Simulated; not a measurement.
## TaC (Fm-3m): modes against biaxial strain in the (001) plane

Wanted: the shifts of the zone-centre modes of TaC (Fm-3m) with strain.

Method: DFT LDA, scalar-relativistic, plane waves, PAW; PAW set soft_1.

Most raw output is cut from this account.

The database entry behind the starting cell differs from later determinations by our own check (0.1 to 0.3 % short, probably kX units), so it need not match the best structure at ambient conditions.

**1. Set-up**

The structure is cubic, space group Fm-3m (No. 225). Conventional cell: a = 4.446 Å, b = 4.446 Å, c = 4.446 Å, α = 90.00°, β = 90.00°, γ = 90.00°. Nearest to C lie 6 Ta at 2.22 Å. Nearest to Ta lie 6 C at 2.22 Å. Farther neighbours are not listed.

**2. Bringing the structure to rest**

Harmonic phonons are second derivatives at a point where the forces vanish, and they are wanted at zero stress, so atoms and cell are relaxed first.

The input, input.yaml:

```yaml
crystal:
  lattice:
    - [0.0, 2.223, 2.223]
    - [2.223, 0.0, 2.223]
    - [2.223, 2.223, 0.0]
  atoms:
    - { symbol: C, position: [0.5, 0.5, 0.5] }
    - { symbol: Ta, position: [0.0, 0.0, 0.0] }
kpoints:
  mp_grid: { grid: [16, 16, 16] }
hamiltonian:
  xc: lda
  pseudopotentials: { kind: paw, paw: { folder: soft_1 }, xc_functional: pbe }
scf:
  occupations: { method: gaussian, width: 0.1 }
output:
  forces: true
  stress: true
  eigenvalues: true
relax:
  adjacent_minimum: "off"
  f_tol: 0.005
  max_steps: 80
  cell: { stress_tol: 0.05 }
```

Command:

```bash
> dft run input.yaml --threads 4 --pin off --max-ram 10240MiB --backend cpu --events-out ev --progress --plain --runs-dir out
```

The job ended after 5.1 s (4 threads of Intel Xeon at 2.70GHz, shared host; peak memory 0.38 GiB; 16 s of CPU time).

Relaxation path:

```tsv
step	energy less that of the first step (eV)	largest force component (eV/Å)	pressure (GPa)	volume (Å³)
1	0.0000	0.0000	-7.48	21.97
2	-0.0081	0.0000	4.79	21.22
3	-0.0118	0.0000	-0.16	21.51
4	-0.0118	0.0000	0.00	21.50
5*	-0.0113	0.0000	-0.04	21.50
```

Relaxation steps marked * repeat the geometry before them on a plane-wave basis chosen anew for their cell, so energy and pressure can jump there.

Forces are held to the 48 operations that the run works with; a distortion that breaks them can't arise in this run.

```tsv
conventional cell, symmetrised	before	after	change
a (Å)	4.446	4.414	-0.7 %
b (Å)	4.446	4.414	-0.7 %
c (Å)	4.446	4.414	-0.7 %
volume (Å³/atom)	10.99	10.75	-2.1 %
```

Final coordinates:

```xyz
2
Lattice="0.0000 2.2070 2.2070 2.2070 0.0000 2.2070 2.2070 2.2070 0.0000" Properties=species:S:1:pos:R:3 pbc="T T T"
C     2.2070    2.2070    2.2070
Ta    0.0000    0.0000    0.0000
```

This step gave:

- pressure: -0.03803 GPa
- volume per atom: 10.75 Å³
- gap on the k-mesh: 0 eV

In this step the volume went from 10.99 to 10.75 Å³/atom.

**3. Tight relaxation**

Phonons need small forces and stress, so the relaxation is finished with tight tolerances on 16×16×16 k points.

input.yaml, the sections that differ from step 2:

```yaml
crystal:
  lattice:
    - [0.0, 2.2070045029, 2.2070045029]
    - [2.2070045029, 0.0, 2.2070045029]
    - [2.2070045029, 2.2070045029, 0.0]
  atoms:
    - { symbol: C, position: [0.5, 0.5, 0.5] }
    - { symbol: Ta, position: [0.0, 0.0, 0.0] }
scf:
  occupations: { method: methfessel_paxton, width: 0.2 }
relax:
  adjacent_minimum: "off"
  f_tol: 0.001
  max_steps: 60
  cell: { stress_tol: 0.01 }
# kpoints, hamiltonian, output: as in step 2
```

Elapsed: 3.5 s, on 4 threads; peak memory 0.38 GiB.

Little changed from the start: no atom moved by 0.005 Å and no cell edge by 0.1 %.

Numbers from this step:

* pressure: 1.19e-4 GPa

The forces vanish by symmetry and the pressure is 0.000 GPa, within the tolerances set. The cell now holds 10.75 Å³/atom.

**4. Modes at rest**

The force constants come from the linear response of the density to a displacement.

The modes at rest are the reference of the series.

input.yaml, the sections that differ from step 3:

```yaml
crystal:
  lattice:
    - [0.0, 2.2068843781, 2.2068843781]
    - [2.2068843781, 0.0, 2.2068843781]
    - [2.2068843781, 2.2068843781, 0.0]
  atoms:
    - { symbol: C, position: [0.5, 0.5, 0.5] }
    - { symbol: Ta, position: [0.0, 0.0, 0.0] }
output:
  eigenvalues: true
phonons:
  method: dfpt
# kpoints, hamiltonian, scf: as in step 3
# relax: removed
```

The job ended after 10 s (4 threads; peak memory 0.62 GiB).

This step gave:

| Quantity | Value |
| --- | --- |
| sum-rule residual before enforcement | 1.34e-4 eV/Å² |
| point group | m-3m |
| highest optical mode at the zone centre (no LO-TO term) | 574.3 cm⁻¹ |
| lowest optical zone-centre mode | 574.3 cm⁻¹ |

Patterns of degenerate modes are one choice out of their space. The modes at Γ (shares of kinetic energy by element, %):

```tsv
mode	frequency (cm⁻¹)	symmetry	C %	Ta %
1	0.0	acoustic	6	94
2	0.0	acoustic	6	94
3	0.0	acoustic	6	94
4	574.3	T1u	94	6
5	574.3	T1u	94	6
6	574.3	T1u	94	6
```

Displacements in mode 6 (574.3 cm⁻¹), the largest set to 1:
```
C1   0.00 -0.05  1.00
Ta2  0.00  0.00 -0.07
```

Before it was imposed, the acoustic sum rule was missed by 1.3e-4 eV/Å². Small misses are needed for a sound result but don't prove that mesh and cutoff are converged. The lowest optical mode is real, 574 cm⁻¹.

**5. Relaxation of a member: biaxial strain of +4 % in the (001) plane**

The cell takes a biaxial strain of +4 % in the (001) plane. The strained lengths are held, while the rest of the cell and the atoms relax.

input.yaml, the sections that differ from step 4:

```yaml
crystal:
  lattice:
    - [0.0, 2.2951597533, 2.1880498728]
    - [2.2951597533, 0.0, 2.1880498728]
    - [2.2951597533, 2.2951597533, 0.0]
  atoms:
    - { symbol: C, position: [0.5, 0.5, 0.5] }
    - { symbol: Ta, position: [0.0, 0.0, 0.0] }
  conventional_axes: [[-1, 1, 1], [1, -1, 1], [1, 1, -1]]
output:
  forces: true
  stress: true
  eigenvalues: true
relax:
  adjacent_minimum: "off"
  f_tol: 0.001
  max_steps: 60
  cell: { stress_tol: 0.01, fix: [a, b, gamma] }
# kpoints, hamiltonian, scf: as in step 4
# phonons: removed
```

Run time: 12 s. Hardware: 4 threads; peak memory 0.46 GiB; 39 s of CPU time.

Step by step:

```tsv
step	energy less that of the first step (eV)	largest force component (eV/Å)	pressure (GPa)	volume (Å³)
1	0.0000	0.0000	-20.15	23.05
2	-0.0009	0.0000	-18.74	22.96
3	-0.0009	0.0000	-18.91	22.97
4*	-0.0008	0.0000	-18.92	22.97
5	-0.0008	0.0000	-18.91	22.97
6*	-0.0008	0.0000	-18.91	22.97
```

Relaxation steps marked * repeat the geometry before them on a plane-wave basis chosen anew for their cell, so energy and pressure can jump there.

Forces are held to the 16 operations that the run works with; a distortion that breaks them can't arise in this run.

```tsv
conventional cell, symmetrised	before	after	change
a (Å)	3.246	3.246	+0.0 %
b (Å)	3.246	3.246	+0.0 %
c (Å)	4.376	4.360	-0.4 %
volume (Å³/atom)	11.53	11.48	-0.4 %
```

The relaxed structure:

```
C Ta
1.0
     0.00000    2.29516    2.18000
     2.29516    0.00000    2.18000
     2.29516    2.29516    0.00000
C Ta
1 1
Cartesian
  2.2952 2.2952 2.1800
  0.0000 0.0000 0.0000
```

This step gave:

| Quantity | Value |
| --- | --- |
| pressure | -18.91 GPa |
| volume per atom | 11.48 Å³ |

The forces vanish by symmetry.

**6. Modes of this member: biaxial strain of +4 % in the (001) plane**

The zone-centre modes follow for biaxial strain of +4 % in the (001) plane.

input.yaml, the sections that differ from step 5:

```yaml
crystal:
  lattice:
    - [0.0, 2.2951597533, 2.1800019549]
    - [2.2951597533, 0.0, 2.1800019549]
    - [2.2951597533, 2.2951597533, 0.0]
  atoms:
    - { symbol: C, position: [0.5, 0.5, 0.5] }
    - { symbol: Ta, position: [0.0, 0.0, 0.0] }
output:
  eigenvalues: true
phonons:
  method: dfpt
# kpoints, hamiltonian, scf: as in step 5
# relax: removed
```

Run time: 29 s. Hardware: 4 threads; peak memory 0.86 GiB.

This step gave:

```
sum-rule residual before enforcement                    : 1.73e-4 eV/Å²
point group                                             : 4/mmm
highest optical mode at the zone centre (no LO-TO term) : 611 cm⁻¹
lowest optical zone-centre mode                         : 434.9 cm⁻¹
```

Patterns of degenerate modes are one choice out of their space. The modes at Γ (shares of kinetic energy by element, %):

```tsv
mode	frequency (cm⁻¹)	symmetry	C %	Ta %
1	0.0	acoustic	6	94
2	0.0	acoustic	6	94
3	0.0	acoustic	6	94
4	434.9	Eu	94	6
5	434.9	Eu	94	6
6	611.0	A2u	94	6
```

Displacements in mode 5 (434.9 cm⁻¹), the largest set to 1:
```
C1   0.00  1.00  0.00
Ta2  0.00 -0.07  0.00
```

Displacements in mode 6 (611.0 cm⁻¹), the largest set to 1:
```
C1   0.00  0.00  1.00
Ta2  0.00  0.00 -0.07
```

The lowest optical mode is real, 435 cm⁻¹, and the highest lies at 611.0 cm⁻¹.

For the highest optical mode at the zone centre (no LO-TO term), step 4 gave 574 cm⁻¹; this run, with strain 4 %, gives 611 cm⁻¹ (+6 %).

**7. A member of the series: biaxial strain of -4 % in the (001) plane**

The cell takes a biaxial strain of -4 % in the (001) plane. The strained lengths are held, while the rest of the cell and the atoms relax.

input.yaml, the sections that differ from step 6:

```yaml
crystal:
  lattice:
    - [0.0, 2.1186090029, 2.2269429216]
    - [2.1186090029, 0.0, 2.2269429216]
    - [2.1186090029, 2.1186090029, 0.0]
  atoms:
    - { symbol: C, position: [0.5, 0.5, 0.5] }
    - { symbol: Ta, position: [0.0, 0.0, 0.0] }
  conventional_axes: [[-1, 1, 1], [1, -1, 1], [1, 1, -1]]
output:
  forces: true
  stress: true
  eigenvalues: true
relax:
  adjacent_minimum: "off"
  f_tol: 0.001
  max_steps: 60
  cell: { stress_tol: 0.01, fix: [a, b, gamma] }
# kpoints, hamiltonian, scf: as in step 6
# phonons: removed
```

It took 8.1 s on 4 threads; peak memory 0.45 GiB; 27 s of CPU time.

Relaxation path:

```tsv
step	energy less that of the first step (eV)	largest force component (eV/Å)	pressure (GPa)	volume (Å³)
1	0.0000	0.0000	32.55	19.99
2	-0.0007	0.0000	30.70	20.09
3	-0.0008	0.0000	30.86	20.08
4*	-0.0009	0.0000	30.87	20.08
```

Relaxation steps marked * repeat the geometry before them on a plane-wave basis chosen anew for their cell, so energy and pressure can jump there.

Forces are held to the 16 operations that the run works with; a distortion that breaks them can't arise in this run.

```tsv
conventional cell, symmetrised	before	after	change
a (Å)	2.996	2.996	-0.0 %
b (Å)	2.996	2.996	-0.0 %
c (Å)	4.454	4.473	+0.4 %
volume (Å³/atom)	10.00	10.04	+0.4 %
```

The relaxed structure:

```xyz
2
Lattice="0.0000 2.1186 2.2365 2.1186 0.0000 2.2365 2.1186 2.1186 0.0000" Properties=species:S:1:pos:R:3 pbc="T T T"
C     2.1186    2.1186    2.2365
Ta    0.0000    0.0000    0.0000
```

Numbers from this step:

* pressure: 30.87 GPa
* volume per atom: 10.04 Å³

The forces vanish by symmetry.

**8. Zone-centre modes of the member: biaxial strain of -4 % in the (001) plane**

The zone-centre modes follow for biaxial strain of -4 % in the (001) plane.

input.yaml, the sections that differ from step 7:

```yaml
crystal:
  lattice:
    - [0.0, 2.1186090029, 2.2365317466]
    - [2.1186090029, 0.0, 2.2365317466]
    - [2.1186090029, 2.1186090029, 0.0]
  atoms:
    - { symbol: C, position: [0.5, 0.5, 0.5] }
    - { symbol: Ta, position: [0.0, 0.0, 0.0] }
output:
  eigenvalues: true
phonons:
  method: dfpt
# kpoints, hamiltonian, scf: as in step 7
# relax: removed
```

Run time: 21 s. Hardware: 4 threads; peak memory 0.81 GiB; 70 s of CPU time.

This step gave:

```
sum-rule residual before enforcement                    : 5.86e-5 eV/Å²
highest optical mode at the zone centre (no LO-TO term) : 714.6 cm⁻¹
lowest optical zone-centre mode                         : 494.9 cm⁻¹
```

Patterns of degenerate modes are one choice out of their space. Modes at Γ, with each element's share of the kinetic energy:

```tsv
mode	frequency (cm⁻¹)	symmetry	C %	Ta %
1	0.0	acoustic	6	94
2	0.0	acoustic	6	94
3	0.0	acoustic	6	94
4	494.9	A2u	94	6
5	714.6	Eu	94	6
6	714.6	Eu	94	6
```

The lowest optical mode is real, 495 cm⁻¹, and the highest lies at 714.6 cm⁻¹.

Between step 4 and this run (strain -4 %) the value for the highest optical mode at the zone centre (no LO-TO term) moves from 574 cm⁻¹ to 715 cm⁻¹ (+24 %).

**9. All members side by side**

The members are set side by side, also those not shown above.

Stress is positive in compression; energies are extrapolated to zero smearing, and E0 is that at rest; the edges not held and the atoms are relaxed in each cell; all runs use 16×16×16 k points and Methfessel-Paxton smearing of 0.2 eV. State of the crystal along the series:

```tsv
strain (%)	in-plane stress (GPa)	free strain along [001] (%)	E - E0 (meV/atom)
-4	46.3	1.343	115.1
-3	33.16	0.9089	63.27
-2	21.16	0.535	27.37
-1	10.03	0.2508	6.617
0	1.19e-4	0	0
1	-8.865	-0.253	6.115
2	-16.55	-0.5257	23.64
3	-22.98	-0.8534	51
4	-28.36	-1.218	86.45
```

Optical modes are counted from below at rest and tracked from member to member by their patterns, and modes that stay within 0.3 cm⁻¹ of each other stand once; labels, where given, are those at rest; the edges not held and the atoms are relaxed in each cell; all runs use 16×16×16 k points and Methfessel-Paxton smearing of 0.2 eV. Optical modes along the series:

```tsv
strain (%)	optical mode 1 T1u, doublet (cm⁻¹)	optical mode 2 T1u, singlet (cm⁻¹)
-4	714.6	494.9
-3	680.1	519.1
-2	645.4	540.3
-1	610	558.9
0	574.3	574.3
1	538.5	586
2	502.9	595.2
3	468.5	603.3
4	434.9	611
```

Value and slope at zero strain of a cubic (a lower polynomial where under five rows exist) through the rows within 2 % of rest. Slopes at rest:

```tsv
mode	frequency (cm⁻¹)	shift per percent of strain (cm⁻¹)	shift per GPa of compressive stress (cm⁻¹)
optical mode 1 T1u, doublet	574.3	-35.78	3.78
optical mode 2 T1u, singlet	574.2	13.45	-1.42
```

**10. Results**

| Property | Result |
| --- | --- |
| members | 9 |
| highest optical mode at the zone centre (no LO-TO term), at rest | 574.3 cm⁻¹ |
| biaxial modulus in the (001) plane | 946 GPa |
| optical mode 1 T1u, doublet, shift per percent | -35.78 cm⁻¹ |
| optical mode 2 T1u, singlet, shift per percent | 13.45 cm⁻¹ |

What this shows: The stress changes by 9.46 GPa for each percent, a biaxial modulus of 946 GPa in the (001) plane. For each percent the free edge responds with -0.25 %. The strain lowers the symmetry: the level at 574.3 cm⁻¹ splits, into 714.6 and 494.9 cm⁻¹ at -4 %. Within 2 % of rest optical mode 2 T1u, singlet bends away from a straight line, so a single slope holds only near rest. The fastest shift in the table of slopes is -35.8 cm⁻¹ for each percent (optical mode 1 T1u, doublet), or 3.8 cm⁻¹ for each GPa of compressive stress. For small strain, the measured shift of a line that Raman or infrared light can see, divided by its slope, estimates the stress, if the state of stress is of this kind. These are harmonic frequencies at zero temperature: anharmonic shifts, linewidths and thermal expansion are left out. Spin-orbit coupling is left out, which can matter for the heavy elements here. With no gap, or one that is small against the smearing, the frequencies hang on the k mesh and the smearing, most of all near Kohn anomalies. The runs are without spin polarisation, although the cell has an odd electron count. The PAW files were made for PBE; the program adapts parts of them to the functional of the run, but their partial waves stay those of PBE, an approximation that was not tested in this session. Only the zone centre was solved, so an instability at another wavevector cannot show here.

[Logs are printed without paths, hosts, clocks, repeated set-up lines and the standing remarks that a program may print on its own settings, such as how far it seeks lower states.]

[Hosts, paths, dates, database ids (printed as entryN), source tags and the programs' standing remarks are cut or masked in the printed files.]
